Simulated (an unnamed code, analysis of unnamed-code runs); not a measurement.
# V_K (0) in a 54-atom cell of K2TiF6 (P-3m1)

One charge state (0) of a vacancy in K2TiF6 (P-3m1), run in a cell of 54 host atoms with 1 K taken out.

Calculated with the unnamed code; plane-wave PAW DFT, r2SCAN; relaxation and single points of a defect supercell.

## 1. Starting point

The cell holds 53 atoms: 11 K, 6 Ti and 36 F. Its edges and angles: a = 9.876 Å, b = 9.876 Å, c = 9.207 Å, α = 90.0°, β = 90.0°, γ = 120.0°. It derives from K2TiF6 (space group P-3m1). Nearest the centre at fractional (0.667, 0.667, 0.650): F44 at 2.79 Å, F37 at 2.79 Å, F41 at 2.79 Å, F50 at 2.87 Å, F51 at 2.87 Å, F47 at 2.87 Å, F46 at 2.87 Å, F49 at 2.87 Å.

Known beforehand: the electronic dielectric constant, (2.35, 2.35, 2.30), and the static one, (9.48, 9.48, 10.72), from a response run on this crystal (DFPT, PBEsol) at that run's own cell.

The cell's shortest repeat is 9.2 Å.

The run is spin-polarised, with the moment locked to 1 μB.

## 2. Relaxing the atoms, r2SCAN

Random displacements of about 0.05 Å break the site symmetry at the start, so that the relaxation can reach a distorted minimum if there is one. Forces are taken at the zone centre alone. The electron count is odd, so at least one spin is unpaired; this run locks the moment at 1 μB.

Contents of q0_M1.relax_smeared/input.yaml:

```yaml
crystal:
  lattice:
    - [8.55307385, 4.93811949, 0.0]
    - [-8.55307385, 4.93811949, 0.0]
    - [0.0, 0.0, 9.20712616]
  atoms:
    - { symbol: K, position: [0.0, 0.66666667, 0.35015226] }
    - { symbol: K, position: [0.33333333, 0.33333333, 0.35015226] }
    - { symbol: K, position: [0.66666667, 0.0, 0.35015226] }
    - { symbol: K, position: [0.0, 0.33333333, 0.14984774] }
    - { symbol: K, position: [0.33333333, 0.0, 0.14984774] }
    - { symbol: K, position: [0.66666667, 0.66666667, 0.14984774] }
    - { symbol: Ti, position: [0.0, 0.0, 0.0] }
    - { symbol: Ti, position: [0.33333333, 0.66666667, 0.0] }
    - { symbol: Ti, position: [0.66666667, 0.33333333, 0.0] }
    - { symbol: F, position: [0.15764019, 0.0, 0.38670694] }
    - { symbol: F, position: [0.49097353, 0.66666667, 0.38670694] }
    - { symbol: F, position: [0.82430686, 0.33333333, 0.38670694] }
    - { symbol: F, position: [0.0, 0.15764019, 0.38670694] }
    - { symbol: F, position: [0.33333333, 0.82430686, 0.38670694] }
    - { symbol: F, position: [0.66666667, 0.49097353, 0.38670694] }
    - { symbol: F, position: [0.17569314, 0.50902647, 0.38670694] }
    - { symbol: F, position: [0.50902647, 0.17569314, 0.38670694] }
    - { symbol: F, position: [0.84235981, 0.84235981, 0.38670694] }
    - { symbol: F, position: [0.15764019, 0.15764019, 0.11329306] }
    - { symbol: F, position: [0.49097353, 0.82430686, 0.11329306] }
    - { symbol: F, position: [0.82430686, 0.49097353, 0.11329306] }
    - { symbol: F, position: [0.17569314, 0.66666667, 0.11329306] }
    - { symbol: F, position: [0.50902647, 0.33333333, 0.11329306] }
    - { symbol: F, position: [0.84235981, 0.0, 0.11329306] }
    - { symbol: F, position: [0.0, 0.84235981, 0.11329306] }
    - { symbol: F, position: [0.33333333, 0.50902647, 0.11329306] }
    - { symbol: F, position: [0.66666667, 0.17569314, 0.11329306] }
    - { symbol: K, position: [0.0, 0.66666667, 0.85015226] }
    - { symbol: K, position: [0.33333333, 0.33333333, 0.85015226] }
    - { symbol: K, position: [0.66666667, 0.0, 0.85015226] }
    - { symbol: K, position: [0.0, 0.33333333, 0.64984774] }
    - { symbol: K, position: [0.33333333, 0.0, 0.64984774] }
    - { symbol: Ti, position: [0.0, 0.0, 0.5] }
    - { symbol: Ti, position: [0.33333333, 0.66666667, 0.5] }
    - { symbol: Ti, position: [0.66666667, 0.33333333, 0.5] }
    - { symbol: F, position: [0.15764019, 0.0, 0.88670694] }
    - { symbol: F, position: [0.49097353, 0.66666667, 0.88670694] }
    - { symbol: F, position: [0.82430686, 0.33333333, 0.88670694] }
    - { symbol: F, position: [0.0, 0.15764019, 0.88670694] }
    - { symbol: F, position: [0.33333333, 0.82430686, 0.88670694] }
    - { symbol: F, position: [0.66666667, 0.49097353, 0.88670694] }
    - { symbol: F, position: [0.17569314, 0.50902647, 0.88670694] }
    - { symbol: F, position: [0.50902647, 0.17569314, 0.88670694] }
    - { symbol: F, position: [0.84235981, 0.84235981, 0.88670694] }
    - { symbol: F, position: [0.15764019, 0.15764019, 0.61329306] }
    - { symbol: F, position: [0.49097353, 0.82430686, 0.61329306] }
    - { symbol: F, position: [0.82430686, 0.49097353, 0.61329306] }
    - { symbol: F, position: [0.17569314, 0.66666667, 0.61329306] }
    - { symbol: F, position: [0.50902647, 0.33333333, 0.61329306] }
    - { symbol: F, position: [0.84235981, 0.0, 0.61329306] }
    - { symbol: F, position: [0.0, 0.84235981, 0.61329306] }
    - { symbol: F, position: [0.33333333, 0.50902647, 0.61329306] }
    - { symbol: F, position: [0.66666667, 0.17569314, 0.61329306] }
  host:
    repeats: [1, 1, 2]
    atoms:
      - { symbol: K, position: [0.0, 0.66666667, 0.70030452] }
      - { symbol: K, position: [0.33333333, 0.33333333, 0.70030452] }
      # ... 25 more atoms of the perfect host
basis:
  ecutwfc: 500
  xc_grid: 2
hamiltonian:
  xc: r2scan
  pseudopotentials: { kind: paw, paw: { folder: soft_1 } }
kpoints:
  mp_grid: { grid: [1, 1, 1] }
magnetization:
  spin_polarized: true
  initial_magnetization: 1
  spin_locking: { lock_magnetization: hard }
scf:
  occupations: { method: fermi_dirac, width: 0.01 }
  max_iter: 80
output:
  forces: true
  charged_corrections:
    epsilon: [2.35, 2.35, 2.3]
    static_epsilon: [9.48, 9.48, 10.72]
    defect_position: [0.666667, 0.666667, 0.649848]
relax:
  f_tol: 0.01
  max_steps: 80
  random_displacement: { amplitude: 0.05, seed: 8945 }
checkpoint:
  write: "../q0_M1.relax_smeared.run"
  compress: false
  write_wavefunctions: true
  write_every: 100000
```

The run is started by

```
$ dft run input.yaml --threads 4 --pin off --max-ram 7536MiB --backend cpu --events-out ev --progress --plain --runs-dir out
```

Numbers of over 12 decimals in the logs are rounded to 6 here.

The program printed:

```text
[... repeated set-up lines and file paths are left out, and long positions are rounded to six places ...]
Warning: This run holds its total moment fixed (magnetization.spin_locking.lock_magnetization: hard) and mixes its density by anderson or broyden (scf.mixing.algorithm, typed or taken by auto). [...]
Engine: dft, aarch64-unknown-linux-gnu
Pseudopotentials: kind: paw
Pseudopotential: K, paw, valence charge 9, recommended cutoff 500 eV (meta_gga), soft_1/K.paw
Pseudopotential: Ti, paw, valence charge 12, recommended cutoff 500 eV (meta_gga), soft_1/Ti.paw
Pseudopotential: F, paw, valence charge 7, recommended cutoff 500 eV (meta_gga), soft_1/F.paw
Functional definition: r2SCAN
  parameter k0 = 0.174
  parameter k1 = 0.065
  parameter a1 = 4.9479
  exchange = r2scan_x(k0 = k0, k1 = k1, a1 = a1)
  correlation = r2scan_c
Crystal: 53 atoms, lattice volume = 777.746 Å³
Basis set: ecut = 500 eV, 19761 PW (Γ), exchange–correlation on 150×150×144 points (8 copies of the dense FFT grid, shifted against one another)
Bands: 265, of which v1, the nominal top of the filled ones, is band 212 counted from 1 (211 counted from 0)
Symmetry: 1 space group operations
k-points: 1
Non-local potential: K, projectors of the file, l = 0: 3, l = 1: 2, l = 2: 2
Non-local potential: Ti, projectors of the file, l = 0: 3, l = 1: 2, l = 2: 3, l = 3: 1
Non-local potential: F, projectors of the file, l = 0: 2, l = 1: 2, l = 2: 1
PAW form: soft (Blöchl's): semilocal exchange-correlation on the pseudo side does not see the compensation charge
PAW frozen core: K, regenerated for the run's functional (the file was generated under x = pbe(κ = 0.804, μ = 0.219515), c = pbe(β = 0.066725))
PAW frozen core: Ti, regenerated for the run's functional (the file was generated under x = pbe(κ = 0.804, μ = 0.219515), c = pbe(β = 0.066725))
PAW frozen core: F, regenerated for the run's functional (the file was generated under x = pbe(κ = 0.804, μ = 0.219515), c = pbe(β = 0.066725))
PAW one-centre angular grid: K, 302 points (default); XC on 160 Gauss nodes
PAW one-centre angular grid: Ti, 590 points (default); XC on 160 Gauss nodes
PAW one-centre angular grid: F, 302 points (default); XC on 160 Gauss nodes
Initial density: superposition of atomic densities (chi_scale 0.1, normalization cell, long waves kept (reshape's long-wave potential 0.43 eV rms))
Starting moments: Σ|m| = 1 μB on 53 of 53 sites
Initial wavefunctions: pseudopotential atomic-orbital guess
Functional: x = r2scan, c = r2scan; τ floored in thin density (d = 2e-4 eV/Å³)
SCF iter   1: F=—  HF=-61233.362989 eV  |F-HF|=—  |Δ(HF+E_count)|=         —  Δρ=5.43e-2 (↑5.22e-2 ↓5.43e-2)  dr2=9.21e1  dr2_τ=4.94e-1  dr2_m=1.38e-1  M=1.000 μB ∫|m|=1.032 μB  β_m=1.00  ethr=3.10e-3  ⟨swp⟩=6.0  Hψ=2016  notcnv=0  defer=44
preconditioner: auto → Kerker (q_TF=auto, 2.465 Å⁻¹)  [metal: Δε(μ)=0.010 eV  Ē_g=14.578 eV  σ=0.010 eV  W_gap=0.26  n_scr=198 (ndim 8)  ℏωp=25.0 eV  f_vac=0.027  D(μ)=52.21/eV (n_scr^D=574)]
spin=Collinear: Kerker preconditioning applied to the charge; magnetization (m = ρ↑ − ρ↓) channel mixes plain (no charge-response kernel on spin).
SCF iter   2: F=—  HF=-61216.756254 eV  |F-HF|=—  |Δ(HF+E_count)|=    1.66e1  Δρ=2.82e-2 (↑2.76e-2 ↓2.82e-2)  dr2=3.80e1  dr2_τ=2.75e-1  dr2_m=1.39e-2  M=1.000 μB ∫|m|=1.114 μB  β_m=1.00  ethr=3.10e-3  ⟨swp⟩=3.0  Hψ=942  notcnv=0  defer=88  κ⁻¹=1.0e0(r=1)
SCF iter   3: F=—  HF=-61217.886119 eV  |F-HF|=—  |Δ(HF+E_count)|=    1.13e0  Δρ=1.41e-2 (↑1.41e-2 ↓1.41e-2)  dr2=1.34e1  dr2_τ=3.49e-2  dr2_m=1.36e-3  M=1.000 μB ∫|m|=1.173 μB  β_m=1.00  ethr=3.10e-3  ⟨swp⟩=3.0  Hψ=942  notcnv=0  defer=88  κ⁻¹=3.3e-2(r=2)
SCF iter   4: F=—  HF=-61223.130959 eV  |F-HF|=—  |Δ(HF+E_count)|=    5.24e0  Δρ=9.40e-3 (↑9.40e-3 ↓9.38e-3)  dr2=7.92e0  dr2_τ=1.92e-2  dr2_m=4.30e-4  M=1.000 μB ∫|m|=1.169 μB  β_m=1.00  ethr=3.10e-3  ⟨swp⟩=2.0  Hψ=628  notcnv=0  defer=88  κ⁻¹=1.6e-2(r=3)
SCF iter   5: F=—  HF=-61223.018080 eV  |F-HF|=—  |Δ(HF+E_count)|=   1.13e-1  Δρ=6.47e-3 (↑6.44e-3 ↓6.47e-3)  dr2=3.77e0  dr2_τ=1.61e-2  dr2_m=2.60e-4  M=1.000 μB ∫|m|=1.186 μB  β_m=1.00  ethr=1.87e-3  ⟨swp⟩=3.0  Hψ=922  notcnv=0  defer=88  κ⁻¹=1.6e-3(r=4)
SCF iter   6: F=—  HF=-61222.176749 eV  |F-HF|=—  |Δ(HF+E_count)|=   8.41e-1  Δρ=4.02e-3 (↑3.59e-3 ↓4.02e-3)  dr2=1.11e0  dr2_τ=7.47e-3  dr2_m=7.79e-3  M=1.000 μB ∫|m|=1.229 μB  β_m=1.00  ethr=8.92e-4  ⟨swp⟩=3.5  Hψ=855  notcnv=0  defer=88  κ⁻¹=1.8e-4(r=5)
SCF iter   7: F=—  HF=-61222.370985 eV  |F-HF|=—  |Δ(HF+E_count)|=         —  Δρ=3.75e-3 (↑3.06e-3 ↓3.75e-3)  dr2=8.09e-1  dr2_τ=4.50e-3  dr2_m=5.08e-3  M=1.000 μB ∫|m|=1.199 μB  β_m=1.00  ethr=2.63e-4  ⟨swp⟩=2.0  Hψ=622  notcnv=0  defer=94  κ⁻¹=1.8e-4(r=5)
SCF iter   8: F=—  HF=-61222.492174 eV  |F-HF|=—  |Δ(HF+E_count)|=   1.21e-1  Δρ=2.94e-3 (↑2.51e-3 ↓2.94e-3)  dr2=6.52e-1  dr2_τ=2.45e-3  dr2_m=1.61e-3  M=1.000 μB ∫|m|=1.197 μB  β_m=1.00  ethr=1.91e-4  ⟨swp⟩=2.0  Hψ=542  notcnv=0  defer=94  κ⁻¹=1.5e-4(r=6)
SCF iter   9: F=—  HF=-61222.541553 eV  |F-HF|=—  |Δ(HF+E_count)|=   4.94e-2  Δρ=1.85e-3 (↑1.80e-3 ↓1.85e-3)  dr2=2.97e-1  dr2_τ=1.37e-3  dr2_m=1.88e-3  M=1.000 μB ∫|m|=1.204 μB  β_m=1.00  ethr=1.54e-4  ⟨swp⟩=3.0  Hψ=978  notcnv=0  defer=94  κ⁻¹=4.5e-5(r=7)
SCF iter  10: F=—  HF=-61222.550290 eV  |F-HF|=—  |Δ(HF+E_count)|=   8.74e-3  Δρ=1.49e-3 (↑1.27e-3 ↓1.49e-3)  dr2=1.27e-1  dr2_τ=7.62e-4  dr2_m=6.48e-4  M=1.000 μB ∫|m|=1.201 μB  β_m=1.00  ethr=7.02e-5  ⟨swp⟩=2.5  Hψ=782  notcnv=0  defer=94  κ⁻¹=1.2e-5(r=8)
SCF iter  11: F=—  HF=-61222.558286 eV  |F-HF|=—  |Δ(HF+E_count)|=   8.00e-3  Δρ=1.62e-3 (↑1.02e-3 ↓1.62e-3)  dr2=5.62e-2  dr2_τ=4.23e-4  dr2_m=1.42e-3  M=1.000 μB ∫|m|=1.194 μB  β_m=1.00  ethr=3.01e-5  ⟨swp⟩=3.5  Hψ=875  notcnv=0  defer=93  κ⁻¹=1.8e-5(r=8)
SCF iter  12: F=—  HF=-61222.574552 eV  |F-HF|=—  |Δ(HF+E_count)|=   1.63e-2  Δρ=1.04e-3 (↑6.84e-4 ↓1.04e-3)  dr2=2.53e-2  dr2_τ=1.75e-4  dr2_m=8.03e-4  M=1.000 μB ∫|m|=1.193 μB  β_m=1.00  ethr=1.33e-5  ⟨swp⟩=3.0  Hψ=847  notcnv=0  defer=93  κ⁻¹=9.2e-5(r=8)
SCF iter  13: F=—  HF=-61222.576246 eV  |F-HF|=—  |Δ(HF+E_count)|=   1.69e-3  Δρ=4.69e-4 (↑4.57e-4 ↓4.69e-4)  dr2=7.08e-3  dr2_τ=9.57e-5  dr2_m=5.21e-5  M=1.000 μB ∫|m|=1.192 μB  β_m=1.00  ethr=5.99e-6  ⟨swp⟩=4.5  Hψ=859  notcnv=0  defer=94  κ⁻¹=1.5e-4(r=8)
SCF iter  14: F=—  HF=-61222.578978 eV  |F-HF|=—  |Δ(HF+E_count)|=   2.73e-3  Δρ=5.33e-4 (↑2.13e-4 ↓5.33e-4)  dr2=2.35e-3  dr2_τ=4.79e-5  dr2_m=4.08e-4  M=1.000 μB ∫|m|=1.191 μB  β_m=1.00  ethr=1.67e-6  ⟨swp⟩=4.5  Hψ=966  notcnv=0  defer=94  κ⁻¹=1.4e-4(r=8)
[...]
SCF iter   6: F=—  HF=-61223.306516 eV  |F-HF|=—  |Δ(HF+E_count)|=   4.03e-7  Δρ=5.54e-6 (↑5.06e-6 ↓5.54e-6)  dr2=6.32e-7  dr2_τ=1.50e-8  dr2_m=4.08e-9  M=1.000 μB ∫|m|=1.213 μB  β_m=1.00  ethr=5.20e-10  ⟨swp⟩=2.0  Hψ=581  notcnv=0  defer=70  κ⁻¹=6.1e-5(r=5)
SCF iter   7: F=—  HF=-61223.306516 eV  |F-HF|=—  |Δ(HF+E_count)|=   2.22e-7  Δρ=2.88e-6 (↑2.58e-6 ↓2.88e-6)  dr2=1.40e-7  dr2_τ=3.41e-9  dr2_m=5.40e-9  M=1.000 μB ∫|m|=1.213 μB  β_m=1.00  ethr=1.49e-10  ⟨swp⟩=2.0  Hψ=892  notcnv=0  defer=70  κ⁻¹=1.3e-5(r=6)
SCF iter   8: F=—  HF=-61223.306516 eV  |F-HF|=—  |Δ(HF+E_count)|=   5.90e-8  Δρ=2.04e-6 (↑1.67e-6 ↓2.04e-6)  dr2=5.99e-8  dr2_τ=1.29e-9  dr2_m=1.16e-9  M=1.000 μB ∫|m|=1.213 μB  β_m=1.00  ethr=3.31e-11  ⟨swp⟩=2.5  Hψ=720  notcnv=0  defer=70  κ⁻¹=5.3e-6(r=7)
SCF iter   9: F=—  HF=-61223.306516 eV  |F-HF|=—  |Δ(HF+E_count)|=   3.02e-8  Δρ=1.65e-6 (↑7.86e-7 ↓1.65e-6)  dr2=3.22e-8  dr2_τ=2.79e-10  dr2_m=2.45e-9  M=1.000 μB ∫|m|=1.213 μB  β_m=1.00  ethr=1.42e-11  ⟨swp⟩=1.0  Hψ=1349  notcnv=0  κ⁻¹=1.3e-6(r=8)
SCF iter  10: F=—  HF=-61223.306516 eV  |F-HF|=—  |Δ(HF+E_count)|=   2.35e-9  Δρ=7.36e-7 (↑4.55e-7 ↓7.36e-7)  dr2=7.36e-9  dr2_τ=1.16e-10  dr2_m=6.97e-10  M=1.000 μB ∫|m|=1.213 μB  β_m=1.00  ethr=7.62e-12  ⟨swp⟩=2.0  Hψ=961  notcnv=0  κ⁻¹=4.7e-6(r=8)
SCF iter  11: F=—  HF=-61223.306516 eV  |F-HF|=—  |Δ(HF+E_count)|=   1.24e-9  Δρ=1.28e-6 (↑2.51e-7 ↓1.28e-6)  dr2=1.13e-8  dr2_τ=1.94e-10  dr2_m=2.72e-9  M=1.000 μB ∫|m|=1.213 μB  β_m=1.00  ethr=1.74e-12  ⟨swp⟩=2.0  Hψ=961  notcnv=0  κ⁻¹=5.2e-6(r=8)
SCF iter  12: F=—  HF=-61223.306516 eV  |F-HF|=—  |Δ(HF+E_count)|=  4.22e-10  Δρ=7.54e-7 (↑1.60e-7 ↓7.54e-7)  dr2=4.01e-9  dr2_τ=6.04e-11  dr2_m=8.19e-10  M=1.000 μB ∫|m|=1.213 μB  β_m=1.00  ethr=1.74e-12  ⟨swp⟩=2.0  Hψ=926  notcnv=0  κ⁻¹=3.1e-5(r=8)
SCF iter  13: F=-61223.306516 eV  HF=-61223.306516 eV  |F-HF|=1.11e-9  |Δ(HF+E_count)|=  2.91e-11  Δρ=5.31e-7 (↑8.90e-8 ↓5.31e-7)  dr2=1.81e-9  dr2_τ=2.44e-11  dr2_m=3.98e-10  M=1.000 μB ∫|m|=1.213 μB  ethr=1.00e-12  ⟨swp⟩=2.0  Hψ=864  notcnv=0
the starting moments were not kept: 6 of 53 ended reversed and 0 kept their direction, counting a site from 0.1 of the cell's largest site moment. [...]
SCF 6 converged in 13 iterations: F = -61223.306516 eV  dr2 = 1.81e-9
relax step   6: F+E_penalty+E_count = -61223.30651640 eV  Δ(F+E_penalty+E_count) = -9.107e-5 eV  max|allowed force component| = 2.823e-3 eV/Å  Δτ_max = 0.0052 Å  (13 SCF iters, accepted)
NSCF: frozen V_eff on 1 k-points
the band table was solved once a step of the walk had ended and its energy, with any forces and stress, was formed, with the checks that follow a solve (2040 applications of the Hamiltonian). They found nothing against the state; [...]
iter 1 solved again at ethr=1.00e-12 eV; its pass at ethr=3.10e-3 eV (dr2=2.46e-10 eV) is discarded
SCF iter   1: F=—  HF=-61223.306516 eV  |F-HF|=—  |Δ(HF+E_count)|=         —  Δρ=2.15e-7 (↑7.64e-8 ↓2.15e-7)  dr2=2.70e-10  dr2_τ=4.72e-12  dr2_m=6.14e-11  M=1.000 μB ∫|m|=1.213 μB  β_m=1.00  ethr=1.00e-12  ⟨swp⟩=2.0  Hψ=1863  notcnv=0
SCF iter   2: F=-61223.306516 eV  HF=-61223.306516 eV  |F-HF|=7.42e-10  |Δ(HF+E_count)|=  1.89e-10  Δρ=3.93e-7 (↑1.03e-7 ↓3.93e-7)  dr2=1.18e-9  dr2_τ=1.15e-11  dr2_m=1.63e-10  M=1.000 μB ∫|m|=1.213 μB  ethr=1.00e-12  ⟨swp⟩=1.0  Hψ=1068  notcnv=0
the starting moments were not kept: 6 of 53 ended reversed and 0 kept their direction, counting a site from 0.1 of the cell's largest site moment. [...]
SCF 7 converged in 2 iterations: F = -61223.306516 eV  dr2 = 1.18e-9
NSCF: frozen V_eff on 1 k-points
the band table was solved once a step of the walk had ended and its energy, with any forces and stress, was formed, with the checks that follow a solve (1618 applications of the Hamiltonian). They found nothing against the state; [...]
SCF converged after 2 iterations
Stability not checked: this state was not tested for a lower state beside it, because the mixer in use, unlike msr1, does not test its closes by its own steps (another_mixer; see scf.mixing.algorithm and scf.lower_state_search)
Magnetization: 1.0000 μB (212.0000 up, 211.0000 down)
Absolute magnetization: 1.2130 μB (∫|ρ↑−ρ↓|, with the PAW one-centre terms)
Spin contamination: 0.0010 ħ² per cell (⟨S²⟩ above its minimum at these occupations)
Per-site moments (μB) at R_I (Å): [(-0.00048152, 1.143715), (-0.000481095, 1.143543), (-0.000480076, 1.143872), [... 50 left out ...]
Free energy (F): -61223.306516 eV
Harris-Foulkes:  -61223.306516 eV  (|F-HF|=7.42e-10)
Internal energy: -61223.299099 eV  (E = F + TS)
E sigma→0 (E₀):  -61223.302808 eV
Entropy (-TS):   -0.007417 eV (-0.140 meV/atom)
Fermi energy:    0.736927 (↑ 3.422900, ↓ 0.736922) eV
--- Per-component energies (eV) ---
  E_band       = -4502.490592
  E_kinetic    = 11630.673101
  E_local      = -37659.496110  (includes V_loc(G=0)·N_el)
  E_nonlocal   = 3583.167886
  E_hartree    = 14301.145241
  E_xc         = -4913.700299
  E_vxc        = -7083.012457  (∫ρ·V_xc dr)
  E_paw        = -22414.645711  (= ΣΔE_a)
  E_vpaw       = -4064.716959  (= ΣTr[D̂ρ^β])
  E_aug_tail   = 0.009971  (compensation charges beyond the density's cutoff)
  E_vtau       = 488.593269  (kinetic-family band-sum trace: ∫τ·v_τ [+ j·A + Jᵃ·Aᵃ] dr)
  E_ewald      = -25745.644300
  E_core_change = -4.808877  (= ΣΔE_core)
  E_smearing   = -0.007417  (= −TS)
  E_closure    = 0.000000  (closes the sum)
  Σ components = -61223.306516   (vs F -61223.306516, Δ=0.00e0)
--- Forces (eV/Å), atoms counted from 1 ---
  atom   1  K     -0.00037911    -0.00065383     0.00036409
  atom   2  K     -0.00074787     0.00014436     0.00094391
  [... 12 atoms left out ...]
  atom  15  F     -0.00074293    -0.00011096    -0.00023921
  [... 21 atoms left out ...]
  atom  37  F      0.00006162     0.00045288    -0.00050998
  [... 3 atoms left out ...]
  atom  41  F      0.00000681     0.00032700     0.00060077
  [... 2 atoms left out ...]
  atom  44  F     -0.00147631    -0.00049678    -0.00062258
  [... 1 atom left out ...]
  atom  46  F     -0.00037178    -0.00039126    -0.00086133
  atom  47  F     -0.00064660    -0.00010102     0.00006872
  [... 1 atom left out ...]
  atom  49  F      0.00029376    -0.00056514    -0.00111410
  atom  50  F      0.00109451    -0.00041490    -0.00035452
  atom  51  F      0.00102095    -0.00016569     0.00027477
  atom  52  F      0.00022726     0.00048946    -0.00016003
  [... 1 atom left out ...]
  max |Σ_I F_I| component: 1.22e-3 eV/Å
--- Band table (eV) ---
  k-point 0 ↑: bands = ["-56.5886", "-56.5886", "-56.5885", "-56.5634", [... 257 left out ...] "13.2418", "13.2419", "13.2845", "13.4376"]
  k-point 0 ↓: bands = ["-56.6026", "-56.6026", "-56.6026", "-56.5724", [... 257 left out ...] "13.2468", "13.2469", "13.2879", "13.4431"]
--- Relaxed structure (6 steps of the walk, 6 accepted, 0 SCFs on fresh bases) ---
  F+E_penalty+E_count = -61223.30651640 eV   max|allowed force component| = 2.823e-3 eV/Å
  atoms:
    - { symbol: K, position: [-0.002866, 0.666598, 0.353114] }
    - { symbol: K, position: [0.335965, 0.335948, 0.353070] }
    [... 12 atoms left out ...]
    - { symbol: F, position: [0.666585, 0.484308, 0.380461] }
    [... 21 atoms left out ...]
    - { symbol: F, position: [0.485482, 0.666472, 0.892105] }
    [... 3 atoms left out ...]
    - { symbol: F, position: [0.666498, 0.485489, 0.891785] }
    [... 2 atoms left out ...]
    - { symbol: F, position: [0.847573, 0.847429, 0.892134] }
    [... 1 atom left out ...]
    - { symbol: F, position: [0.485702, 0.828639, 0.610704] }
    - { symbol: F, position: [0.828919, 0.485676, 0.610521] }
    [... 1 atom left out ...]
    - { symbol: F, position: [0.504360, 0.323510, 0.610709] }
    - { symbol: F, position: [0.847289, 0.009609, 0.610668] }
    - { symbol: F, position: [0.009556, 0.847312, 0.610584] }
    - { symbol: F, position: [0.323354, 0.504111, 0.610442] }
    [... 1 atom left out ...]
```

Wall time 4.4 min (4 threads of Arm Neoverse V1, shared host); peak memory 2.1 GiB.

Step by step:

| step | energy less that of the first step (eV) | largest force component (eV/Å) |
| --- | --- | --- |
| 1 | 0.0000 | 1.8582 |
| 2 | -0.5225 | 0.8023 |
| 3 | -0.7065 | 0.1718 |
| 4 | -0.7216 | 0.1026 |
| 5 | -0.7237 | 0.0123 |
| 6 | -0.7237 | 0.0028 |

The atoms that moved most (Å, from the sites as typed, ahead of the random displacement):

| atom | dx | dy | dz | length |
| --- | --- | --- | --- | --- |
| K28 | -0.135 | -0.078 | -0.092 | 0.181 |
| K29 | 0.000 | 0.156 | -0.092 | 0.181 |
| K30 | 0.135 | -0.078 | -0.091 | 0.181 |
| F47 | 0.085 | -0.002 | -0.027 | 0.089 |
| F52 | -0.043 | -0.072 | -0.027 | 0.088 |
| F11 | -0.056 | -0.033 | -0.060 | 0.088 |
| F18 | 0.000 | 0.065 | -0.059 | 0.088 |
| F15 | 0.057 | -0.032 | -0.059 | 0.088 |

The largest force component ends at 0.0028 eV/Å, within the tolerance of 0.01 eV/Å. The energy fell by 0.72 eV, counted from the randomly displaced start.

Neighbours of the ideal centre at the end:

| atom | distance (Å) |
| --- | --- |
| F41 | 2.857 |
| F44 | 2.858 |
| F37 | 2.859 |
| F51 | 2.956 |
| F50 | 2.957 |
| F46 | 2.957 |
| F49 | 2.958 |
| F47 | 2.959 |
| F52 | 2.960 |

(Part 1 of 2 ends here.)

[Logs are printed without paths, hosts, clocks, repeated set-up lines and the standing remarks that a program may print on its own settings, such as how far it seeks lower states.]

[Hosts, paths, dates, database ids (printed as entryN), source tags and the programs' standing remarks are cut or masked in the printed files.]

[A defect's name tells the site on which it was built; relaxed atoms can leave that site.]

[For some hosts the program warned that the k-mesh of the response run may be too coarse for force constants and the static dielectric constant; such warnings are not shown here.]
